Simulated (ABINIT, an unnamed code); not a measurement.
# A GW chain in ABINIT: AlAs (F-43m), part 2 of 3

Wanted: ground state, empty states, screening and self-energy for AlAs (F-43m).

ABINIT 10.8.3.22 (patched build); LDA and many-body steps on it, plane waves. Known limits of the many-body steps: not at the basis limit; exchange with frozen shells missing; no spin-orbit coupling; coarse k mesh.

So far. Step 2 (Ground state): The gap is indirect, with the least direct gap 0.48 eV higher.

### Step 3. Bands along the symmetry lines

Level of this step: DFT, LDA, plane waves, norm-conserving pseudopotentials (ABINIT).

The cheap functional maps the bands first; the places of the edges decide which points the dearer methods must see.

run.abi

```
acell 3*1.0 Angstrom
rprim 
  0.000000000000 2.830400000000 2.830400000000
  2.830400000000 0.000000000000 2.830400000000
  2.830400000000 2.830400000000 -0.000000000000
ntypat 2
znucl 13 33
natom 2
typat 1 2
xred 
  0.000000000000 0.000000000000 0.000000000000
  0.250000000000 0.250000000000 0.250000000000
pp_dirpath "pseudos"
pseudos "Al.upf, As.upf"
ecut 34
iscf -2
irdden 1
kptopt 0
nkpt 50
kpt 
  0.00000000 0.00000000 0.00000000
  -0.06250000 -0.06250000 0.00000000
  -0.12500000 -0.12500000 0.00000000
  -0.18750000 -0.18750000 0.00000000
  -0.25000000 -0.25000000 0.00000000
  -0.31250000 -0.31250000 0.00000000
  -0.37500000 -0.37500000 0.00000000
  -0.43750000 -0.43750000 0.00000000
  -0.50000000 -0.50000000 0.00000000
  -0.48437500 -0.48437500 0.03125000
  -0.46875000 -0.46875000 0.06250000
  -0.45312500 -0.45312500 0.09375000
  -0.43750000 -0.43750000 0.12500000
  -0.42187500 -0.42187500 0.15625000
  -0.40625000 -0.40625000 0.18750000
  -0.39062500 -0.39062500 0.21875000
  -0.37500000 -0.37500000 0.25000000
  -0.37500000 0.00000000 0.37500000
  -0.32812500 0.00000000 0.32812500
  -0.28125000 0.00000000 0.28125000
  -0.23437500 0.00000000 0.23437500
  -0.18750000 0.00000000 0.18750000
  -0.14062500 0.00000000 0.14062500
  -0.09375000 0.00000000 0.09375000
  -0.04687500 0.00000000 0.04687500
  0.00000000 0.00000000 0.00000000
  0.00000000 0.00000000 0.06250000
  0.00000000 0.00000000 0.12500000
  0.00000000 0.00000000 0.18750000
  0.00000000 0.00000000 0.25000000
  0.00000000 0.00000000 0.31250000
  0.00000000 0.00000000 0.37500000
  0.00000000 0.00000000 0.43750000
  -0.00000000 -0.00000000 0.50000000
  -0.06250000 -0.03125000 0.46875000
  -0.12500000 -0.06250000 0.43750000
  -0.18750000 -0.09375000 0.40625000
  -0.25000000 -0.12500000 0.37500000
  -0.31250000 -0.15625000 0.34375000
  -0.37500000 -0.18750000 0.31250000
  -0.43750000 -0.21875000 0.28125000
  -0.50000000 -0.25000000 0.25000000
  -0.50000000 -0.28125000 0.21875000
  -0.50000000 -0.31250000 0.18750000
  -0.50000000 -0.34375000 0.15625000
  -0.50000000 -0.37500000 0.12500000
  -0.50000000 -0.40625000 0.09375000
  -0.50000000 -0.43750000 0.06250000
  -0.50000000 -0.46875000 0.03125000
  -0.50000000 -0.50000000 0.00000000
istwfk *1
nband 16
nbdbuf 2
tolwfr 1e-08
nstep 40
prtwf 0
prtvol 0
indata_prefix "in"
outdata_prefix "out"
tmpdata_prefix "tmp"
```

Launch:

```console
> abinit run.abi > log
```

Numbers of over 12 decimals in the logs are rounded to 6 here.

What it wrote:

```text
.Version 10.8.3.22 of ABINIT. v10.8.2 released Aug 2026.

 Symmetries : space group F-4 3 m (#216); Bravais cF (face-center cubic)
[... echo of the input left out ...]
== DATASET  1 ==================================================================
-   mpi_nproc: 1, omp_nthreads: -1 (-1 if OMP is not activated)

--- !DatasetInfo
iteration_state: {dtset: 1, }
dimensions: {natom: 2, nkpt: 50, mband: 16, nsppol: 1, nspinor: 1, nspden: 1, mpw: 2922, }
cutoff_energies: {ecut:  34.0, pawecutdg:  -1.0, }
electrons: {nelect:   1.80000000E+01, charge:   0.00000000E+00, occopt:   1.00000000E+00, tsmear:   1.00000000E-02, }

 Real(R)+Recip(G) space primitive vectors, cartesian coordinates (Bohr,Bohr^-1):
 R(1)=  0.0000000  5.3486808  5.3486808  G(1)= -0.0934810  0.0934810  0.0934810
 R(2)=  5.3486808  0.0000000  5.3486808  G(2)=  0.0934810 -0.0934810  0.0934810
 R(3)=  5.3486808  5.3486808  0.0000000  G(3)=  0.0934810  0.0934810 -0.0934810
 Unit cell volume ucvol=  3.0603426E+02 bohr^3
 Angles (23,13,12)=  6.00000000E+01  6.00000000E+01  6.00000000E+01 degrees

 getcut: wavevector=  0.0000  0.0000  0.0000  ngfft=  40  40  40
         ecut(hartree)=     34.000   => boxcut(ratio)=   2.01462

--- Pseudopotential description ------------------------------------------------
- Al Generated using ONCVPSP code by D. R. Hamann
- 13.00000   3.00000  180309                  znucl, zion, pspdat
12 -1012 2 -1 1854                            pspcod,pspxc,lmax,lloc,mmax
     nproj     2     2     2
  pspatm : epsatm=    0.57439143
         --- l  ekb(1:nproj) -->
             0    5.725870    0.726131
             1    6.190420    0.914022
             2   -4.229503   -0.925599
 pspatm: atomic psp has been read  and splines computed

- As Generated using ONCVPSP code by D. R. Hamann
- 33.00000  15.00000  180309                  znucl, zion, pspdat
12 -1012 2 -1 1326                            pspcod,pspxc,lmax,lloc,mmax
     nproj     2     2     2
  pspatm : epsatm=   28.05037194
         --- l  ekb(1:nproj) -->
[...]
pspatm: atomic psp has been read  and splines computed

--------------------------------------------------------------------------------

================================================================================
 prteigrs : about to open file out_EIG
 Non-SCF case, kpt    1 (  0.00000  0.00000  0.00000), residuals and eigenvalues=
  3.22E-09  6.04E-09  8.55E-09  3.09E-09  7.31E-09  4.17E-09  3.65E-09  5.68E-09
  8.54E-09  5.61E-09  1.56E-09  4.35E-09  8.80E-09  4.19E-09  6.04E-09  8.06E-08
 -1.1354E+00 -1.1354E+00 -1.1354E+00 -1.1350E+00 -1.1350E+00 -3.0167E-01
  1.3630E-01  1.3630E-01  1.3630E-01  2.0372E-01  2.9299E-01  2.9299E-01
  2.9299E-01  4.5370E-01  4.7043E-01  4.7043E-01
 Non-SCF case, kpt    2 ( -0.06250 -0.06250  0.00000), residuals and eigenvalues=
  5.43E-09  1.70E-09  2.46E-09  3.48E-09  9.03E-09  8.42E-09  5.98E-09  2.49E-09
[...]
-1.1353E+00 -1.1352E+00 -1.1352E+00 -1.1349E+00 -1.1348E+00 -2.9978E-01
[...]
3.0116E-01  4.4600E-01  4.6555E-01  4.7299E-01
 Non-SCF case, kpt    3 ( -0.12500 -0.12500  0.00000), residuals and eigenvalues=
[...]
3.2256E-01  4.0723E-01  4.8063E-01  4.9496E-01
[...]
Non-SCF case, kpt   49 ( -0.50000 -0.46875  0.03125), residuals and eigenvalues=
[...]
Non-SCF case, kpt   50 ( -0.50000 -0.50000  0.00000), residuals and eigenvalues=
[...]
-1.1355E+00 -1.1355E+00 -1.1354E+00 -1.1350E+00 -1.1349E+00 -2.3025E-01
 -6.3729E-02  5.6456E-02  5.6456E-02  1.8594E-01  2.1763E-01  5.1103E-01
[...]
--- !ResultsGS
iteration_state: {dtset: 1, }
comment   : Summary of ground state results
lattice_vectors:
- [  0.0000000,   5.3486808,   5.3486808, ]
- [  5.3486808,   0.0000000,   5.3486808, ]
- [  5.3486808,   5.3486808,  -0.0000000, ]
lattice_lengths: [   7.56418,    7.56418,    7.56418, ]
lattice_angles: [ 60.000,  60.000,  60.000, ] # degrees, (23, 13, 12)
lattice_volume:   3.0603426E+02
convergence: {deltae:  0.000E+00, res2:  0.000E+00, residm:  9.986E-09, diffor:  0.000E+00, }
etotal    :  -1.08364152E+02
entropy   :   0.00000000E+00
fermie    :   1.36295806E-01
cartesian_stress_tensor: null
pressure_GPa: null
xred      :
- [  0.0000E+00,   0.0000E+00,   0.0000E+00, Al]
- [  2.5000E-01,   2.5000E-01,   2.5000E-01, As]
cartesian_forces: null
force_length_stats: {min: null, max: null, mean: null, }

 Integrated electronic density in atomic spheres:
 ------------------------------------------------
 Atom  Sphere_radius  Integrated_density
[...]
================================================================================

 ----iterations are completed or convergence reached----

 Mean square residual over all n,k,spin=   52.727E-10; max=  99.863E-10
 reduced coordinates (array xred) for    2 atoms
       0.000000000000      0.000000000000      0.000000000000
       0.250000000000      0.250000000000      0.250000000000

 cartesian coordinates (angstrom) at end:
    1      0.000000     0.000000     0.000000
    2      1.415200     1.415200     1.415200
 length scales=  1.889726125908  1.889726125908  1.889726125908 bohr
              =  1.000000000000  1.000000000000  1.000000000000 angstroms
 prteigrs : about to open file out_EIG
 Eigenvalues (hartree) for nkpt=  50  k points:
 kpt#   1, nband= 16, wtk=  1.00000, kpt=  0.0000  0.0000  0.0000 (reduced coord)
[...]
kpt#   2, nband= 16, wtk=  1.00000, kpt= -0.0625 -0.0625  0.0000 (reduced coord)
[...]
kpt#   3, nband= 16, wtk=  1.00000, kpt= -0.1250 -0.1250  0.0000 (reduced coord)
[...]
kpt#  49, nband= 16, wtk=  1.00000, kpt= -0.5000 -0.4687  0.0313 (reduced coord)
[...]
kpt#  50, nband= 16, wtk=  1.00000, kpt= -0.5000 -0.5000  0.0000 (reduced coord)
  -1.13550   -1.13550   -1.13537   -1.13503   -1.13487   -0.23025   -0.06373    0.05646
   0.05646    0.18594    0.21763    0.51103    0.51103    0.56045    0.60131    0.60369

== END DATASET(S) ==============================================================
================================================================================

 -outvars: echo values of variables after computation  --------
            nband          16
             nkpt          50
          spgroup         216
 [... the other variables as echoed above ...]

 Calculation completed.
```

Numbers from this step:

| Quantity | Value |
| --- | --- |
| gap | 1.351 eV |
| k of the valence top | 0, 0, 0 |
| k of the conduction bottom | -0.5, -0.5, 0 |
| least direct gap | 1.835 eV |

The gap is 1.351 eV, as in the run before at this level.

The electronic bands at the labelled points (eV, zero at the top of the highest filled band):

```csv
point,band 6,band 7,band 8,band 9,band 10,band 11,band 12,band 13
Γ,-11.92,0.00,0.00,0.00,1.83,4.26,4.26,4.26
halfway,-11.15,-3.25,-1.34,-1.34,2.51,3.68,6.79,6.79
X,-9.97,-5.44,-2.17,-2.17,1.35,2.21,10.20,10.20
halfway,-9.97,-5.36,-2.72,-2.08,1.71,2.95,9.44,9.45
U,-10.00,-5.19,-3.43,-1.80,2.16,4.90,8.12,8.20
jump to K,-10.00,-5.19,-3.43,-1.80,2.16,4.90,8.12,8.20
halfway,-11.08,-3.72,-2.01,-0.46,3.61,4.88,5.15,5.83
Γ,-11.92,0.00,0.00,0.00,1.83,4.26,4.26,4.26
halfway,-11.35,-3.42,-0.48,-0.48,2.49,4.89,4.89,6.32
L,-10.51,-5.59,-0.82,-0.82,2.01,4.66,4.66,7.60
halfway,-10.26,-5.28,-2.71,-1.54,3.59,4.17,6.63,7.57
W,-9.94,-5.10,-3.19,-2.84,4.26,5.57,5.62,6.00
halfway,-9.96,-5.29,-2.70,-2.55,2.42,3.33,8.04,8.77
X,-9.97,-5.44,-2.17,-2.17,1.35,2.21,10.20,10.20
```

The electronic bands as a text plot (rows in eV, shown from -8.0 to 6.8 only):

```
    6.5 |    +++           +++              +         ++++ ++
    5.9 |    +              +++++++                  +   +++
    5.3 |  ++                 +++  ++      +        +    +++
    4.6 | +              ++     ++++++  ++++++++++++   ++   +
    4.0 |++  +                     ++++++           ++++++++
    3.4 |  ++ ++        +     +++++                  ++     ++
    2.8 |    ++++++    +   +++     ++    +++        +         ++
    2.2 | +     ++ ++++  ++          +  +   ++++++++         ++ +
    1.6 |+        +++++++             ++                       ++
    0.9 |
    0.3 |
   -0.3 |****                   *************
   -0.9 |    *              ****   ***       ********
   -1.5 |  ** ****        **     ****    **         ***
   -2.1 |    *    ********      *                    * **     ***
   -2.8 |              **     ** **        *          *  ******
   -3.4 |     **         *****              *          *****
   -4.0 |       **              *            **
   -4.6 |         *         ****
   -5.2 |          *********                   **   *************
   -5.8 |                                        ***
   -6.5 |
   -7.1 |
   -7.7 |
         Γ           X  U|K            Γ         L        W     X
```

### Step 4. Empty states on the mesh, 4×4×4 mesh, 90 bands

The sums over transitions need many empty states on a uniform mesh; this step solves for them.

run.abi

```
acell 3*1.0 Angstrom
rprim 
  0.000000000000 2.830400000000 2.830400000000
  2.830400000000 0.000000000000 2.830400000000
  2.830400000000 2.830400000000 -0.000000000000
ntypat 2
znucl 13 33
natom 2
typat 1 2
xred 
  0.000000000000 0.000000000000 0.000000000000
  0.250000000000 0.250000000000 0.250000000000
pp_dirpath "pseudos"
pseudos "Al.upf, As.upf"
ecut 34
ngkpt 4 4 4
nshiftk 1
shiftk 0 0 0
kptopt 1
chksymbreak 0
iscf -2
irdden 1
istwfk *1
nband 90
nbdbuf 8
tolwfr 1e-09
nstep 60
prtvol 0
indata_prefix "in"
outdata_prefix "out"
tmpdata_prefix "tmp"
```

Launch:

```console
> abinit run.abi > log
```

What it wrote:

```text
.Version 10.8.3.22 of ABINIT. v10.8.2 released Aug 2026.

 Symmetries : space group F-4 3 m (#216); Bravais cF (face-center cubic)
[... echo of the input left out ...]
== DATASET  1 ==================================================================
-   mpi_nproc: 1, omp_nthreads: -1 (-1 if OMP is not activated)

--- !DatasetInfo
iteration_state: {dtset: 1, }
dimensions: {natom: 2, nkpt: 8, mband: 90, nsppol: 1, nspinor: 1, nspden: 1, mpw: 2914, }
cutoff_energies: {ecut:  34.0, pawecutdg:  -1.0, }
electrons: {nelect:   1.80000000E+01, charge:   0.00000000E+00, occopt:   1.00000000E+00, tsmear:   1.00000000E-02, }

 Real(R)+Recip(G) space primitive vectors, cartesian coordinates (Bohr,Bohr^-1):
 R(1)=  0.0000000  5.3486808  5.3486808  G(1)= -0.0934810  0.0934810  0.0934810
 R(2)=  5.3486808  0.0000000  5.3486808  G(2)=  0.0934810 -0.0934810  0.0934810
 R(3)=  5.3486808  5.3486808  0.0000000  G(3)=  0.0934810  0.0934810 -0.0934810
 Unit cell volume ucvol=  3.0603426E+02 bohr^3
 Angles (23,13,12)=  6.00000000E+01  6.00000000E+01  6.00000000E+01 degrees

 getcut: wavevector=  0.0000  0.0000  0.0000  ngfft=  40  40  40
         ecut(hartree)=     34.000   => boxcut(ratio)=   2.01462

--- Pseudopotential description ------------------------------------------------
- Al Generated using ONCVPSP code by D. R. Hamann
- 13.00000   3.00000  180309                  znucl, zion, pspdat
12 -1012 2 -1 1854                            pspcod,pspxc,lmax,lloc,mmax
     nproj     2     2     2
  pspatm : epsatm=    0.57439143
         --- l  ekb(1:nproj) -->
             0    5.725870    0.726131
             1    6.190420    0.914022
             2   -4.229503   -0.925599
 pspatm: atomic psp has been read  and splines computed

- As Generated using ONCVPSP code by D. R. Hamann
- 33.00000  15.00000  180309                  znucl, zion, pspdat
12 -1012 2 -1 1326                            pspcod,pspxc,lmax,lloc,mmax
     nproj     2     2     2
  pspatm : epsatm=   28.05037194
         --- l  ekb(1:nproj) -->
[...]
pspatm: atomic psp has been read  and splines computed

--------------------------------------------------------------------------------

================================================================================
 prteigrs : about to open file out_EIG
 Non-SCF case, kpt    1 (  0.00000  0.00000  0.00000), residuals and eigenvalues=
  1.89E-10  6.47E-10  2.54E-10  1.21E-10  2.54E-10  7.99E-10  8.69E-11  3.05E-10
  8.74E-10  8.96E-10  9.70E-11  1.33E-10  9.39E-10  8.85E-10  9.07E-11  4.47E-10
  7.64E-11  1.31E-10  7.03E-10  7.98E-10  1.21E-10  4.84E-10  8.99E-10  1.69E-10
[...]
1.87E-05  1.46E-04
 -1.1354E+00 -1.1354E+00 -1.1354E+00 -1.1350E+00 -1.1350E+00 -3.0167E-01
  1.3630E-01  1.3630E-01  1.3630E-01  2.0372E-01  2.9299E-01  2.9299E-01
  2.9299E-01  4.5370E-01  4.7043E-01  4.7043E-01  5.5365E-01  5.5365E-01
[...]
2.9084E+00  2.9084E+00  2.9084E+00  2.9802E+00  2.9802E+00  2.9802E+00
  2.9905E+00  2.9905E+00  3.0442E+00  3.0442E+00  3.0443E+00  3.0611E+00
 prteigrs : prtvol=0 or 1, do not print more k-points.

--- !ResultsGS
iteration_state: {dtset: 1, }
comment   : Summary of ground state results
lattice_vectors:
- [  0.0000000,   5.3486808,   5.3486808, ]
- [  5.3486808,   0.0000000,   5.3486808, ]
- [  5.3486808,   5.3486808,  -0.0000000, ]
lattice_lengths: [   7.56418,    7.56418,    7.56418, ]
lattice_angles: [ 60.000,  60.000,  60.000, ] # degrees, (23, 13, 12)
lattice_volume:   3.0603426E+02
convergence: {deltae:  0.000E+00, res2:  0.000E+00, residm:  9.962E-10, diffor:  0.000E+00, }
etotal    :  -1.08364152E+02
entropy   :   0.00000000E+00
fermie    :   1.36295806E-01
cartesian_stress_tensor: null
pressure_GPa: null
xred      :
- [  0.0000E+00,   0.0000E+00,   0.0000E+00, Al]
- [  2.5000E-01,   2.5000E-01,   2.5000E-01, As]
cartesian_forces: null
force_length_stats: {min: null, max: null, mean: null, }

 Integrated electronic density in atomic spheres:
 ------------------------------------------------
 Atom  Sphere_radius  Integrated_density
[...]
================================================================================

 ----iterations are completed or convergence reached----

 Mean square residual over all n,k,spin=   46.556E-11; max=  99.617E-11
 reduced coordinates (array xred) for    2 atoms
       0.000000000000      0.000000000000      0.000000000000
       0.250000000000      0.250000000000      0.250000000000

 cartesian coordinates (angstrom) at end:
    1      0.000000     0.000000     0.000000
    2      1.415200     1.415200     1.415200
 length scales=  1.889726125908  1.889726125908  1.889726125908 bohr
              =  1.000000000000  1.000000000000  1.000000000000 angstroms
 prteigrs : about to open file out_EIG
 Eigenvalues (hartree) for nkpt=   8  k points:
 kpt#   1, nband= 90, wtk=  0.01563, kpt=  0.0000  0.0000  0.0000 (reduced coord)
[...]
2.61986    2.75124    2.75124    2.75124    2.75196    2.75196    2.90838    2.90838
   2.90838    2.98024    2.98024    2.98024    2.99050    2.99050    3.04423    3.04423
   3.04426    3.06113
 prteigrs : prtvol=0 or 1, do not print more k-points.

== END DATASET(S) ==============================================================
================================================================================

 -outvars: echo values of variables after computation  --------
            nband          90
             nkpt           8
          spgroup         216
 [... the other variables as echoed above ...]

 Calculation completed.
```

This step gave:

- gap: 1.351 eV
- k of the valence top: 0, 0, 0
- k of the conduction bottom: 0.5, 0.5, 0
- least direct gap: 1.835 eV
- k points computed: 8
- lowest point of the top converged band, above the valence top: 70.1548 eV

On this mesh the gap is 1.351 eV.

### Step 5. Screening, 4×4×4 mesh, 82 bands, screening to 176.9 eV

The RPA dielectric matrix is built and inverted for each q.

This step: RPA screening on LDA, plane waves, norm-conserving pseudopotentials.

run.abi: that of step 4 with these lines changed.

```diff
@@ -20,10 +20,11 @@
 chksymbreak 0
-iscf -2
-irdden 1
 istwfk *1
-nband 90
-nbdbuf 8
-tolwfr 1e-09
-nstep 60
-prtvol 0
+occopt 1
+irdwfk 1
+optdriver 3
+nband 82
+ecuteps 6.5
+inclvkb 2
+awtr 1
+symchi 1
 indata_prefix "in"
```

Launch:

```console
> abinit run.abi > log
```

What it wrote:

```text
.Version 10.8.3.22 of ABINIT. v10.8.2 released Aug 2026.

 Symmetries : space group F-4 3 m (#216); Bravais cF (face-center cubic)
[... echo of the input left out ...]
== DATASET  1 ==================================================================
-   mpi_nproc: 1, omp_nthreads: -1 (-1 if OMP is not activated)

--- !DatasetInfo
iteration_state: {dtset: 1, }
dimensions: {natom: 2, nkpt: 8, mband: 82, nsppol: 1, nspinor: 1, nspden: 1, mpw: 2914, }
cutoff_energies: {ecut:  34.0, pawecutdg:  -1.0, }
electrons: {nelect:   1.80000000E+01, charge:   0.00000000E+00, occopt:   1.00000000E+00, tsmear:   1.00000000E-02, }

 SCREENING: Calculation of the susceptibility and dielectric matrices

 Based on a program developped by R.W. Godby, V. Olevano, G. Onida, and L. Reining.
 Incorporated in ABINIT by V. Olevano, G.-M. Rignanese, and M. Torrent.
.Using double precision arithmetic ; gwpc =  8

[... cell and pseudopotentials left out ...]
--------------------------------------------------------------------------------

 ==== K-mesh for the wavefunctions ====
 Number of points in the irreducible wedge :     8
[... list of points left out ...]
 Together with 24 symmetry operations and time-reversal symmetry
 yields    64 points in the full Brillouin Zone.

 ==== Q-mesh for the screening function ====
 Number of points in the irreducible wedge :     8
[... list of points left out ...]
 Together with 24 symmetry operations and time-reversal symmetry
 yields    64 points in the full Brillouin Zone.

 setmesh: FFT mesh size selected  =    30x   30x   30
          total number of points  =        27000

 vcoul_init : cutoff-mode = AUXILIARY_FUNCTION
 q-points for optical limit:   1
     1)      0.000010    0.000020    0.000030

- screening: taking advantage of time-reversal symmetry
- Maximum band index for partially occupied states nbvw = 9
- Remaining bands to be divided among processors   nbcw = 73
- Number of bands treated by each node ~73

 Number of electrons calculated from density =   18.0000; Expected =   18.0000
 average of density, n =  0.058817
 r_s =    1.5952
 omega_plasma =   23.3941 [eV]

 calculating chi0 at frequencies [eV] :
  1    0.000000E+00    0.000000E+00
  2    0.000000E+00    2.339413E+01

--------------------------------------------------------------------------------
  q-point number  1        q = ( 0.000000, 0.000000, 0.000000) [r.l.u.]
--------------------------------------------------------------------------------
[... chi0 elements left out ...]
 For q-point:  0.000010 0.000020 0.000030
  dielectric constant =  15.6747
  dielectric constant without local fields =  17.5485

  Average fulfillment of the sum rule on Im[epsilon] for q-point    1 :     56.45  [%]
[... wings left out ...]
  q-point number  2        q = ( 0.250000, 0.000000, 0.000000) [r.l.u.]
--------------------------------------------------------------------------------
[... chi0 elements left out ...]
  Average fulfillment of the sum rule on Im[epsilon] for q-point    2 :     66.14  [%]

 [... 6 further q-points ...]
```

This step gave:

```yaml
eps_infinity_with_local_fields_on_this_mesh_along_the_program_s_q_direction: 15.67
the_same_without_local_fields: 17.55
plasma_frequency: 23.39 eV
plane_waves_in_the_screening_matrix: 259
```

Local fields lower ε∞ by 11 %. On a Γ-centred mesh this coarse the value itself is usually too large, while a short band sum pulls it down.

(Continued in part 3 of 3.)

[Paths, hosts, dates, memory and timing lines, banners, echoed tables and standing remarks are left out of the program output.]

[Logs are printed without paths, hosts, clocks, repeated set-up lines and the standing remarks that a program may print on its own settings, such as how far it seeks lower states.]

[Runs of the session that timed out or met a known fault of the program may be left out.]

[Hosts, paths, dates, database ids (printed as entryN), source tags and the programs' standing remarks are cut or masked in the printed files.]

[G0W0 gaps are taken among the corrected bands and points alone; a level outside them can change the order at an edge.]

[Where the unnamed code stands beside ABINIT at settings called matched, ABINIT's density can come from a denser mesh and the files from another edition; pairs whose starting gaps differed by over 0.03 eV were left out, so agreement reads better than it is.]
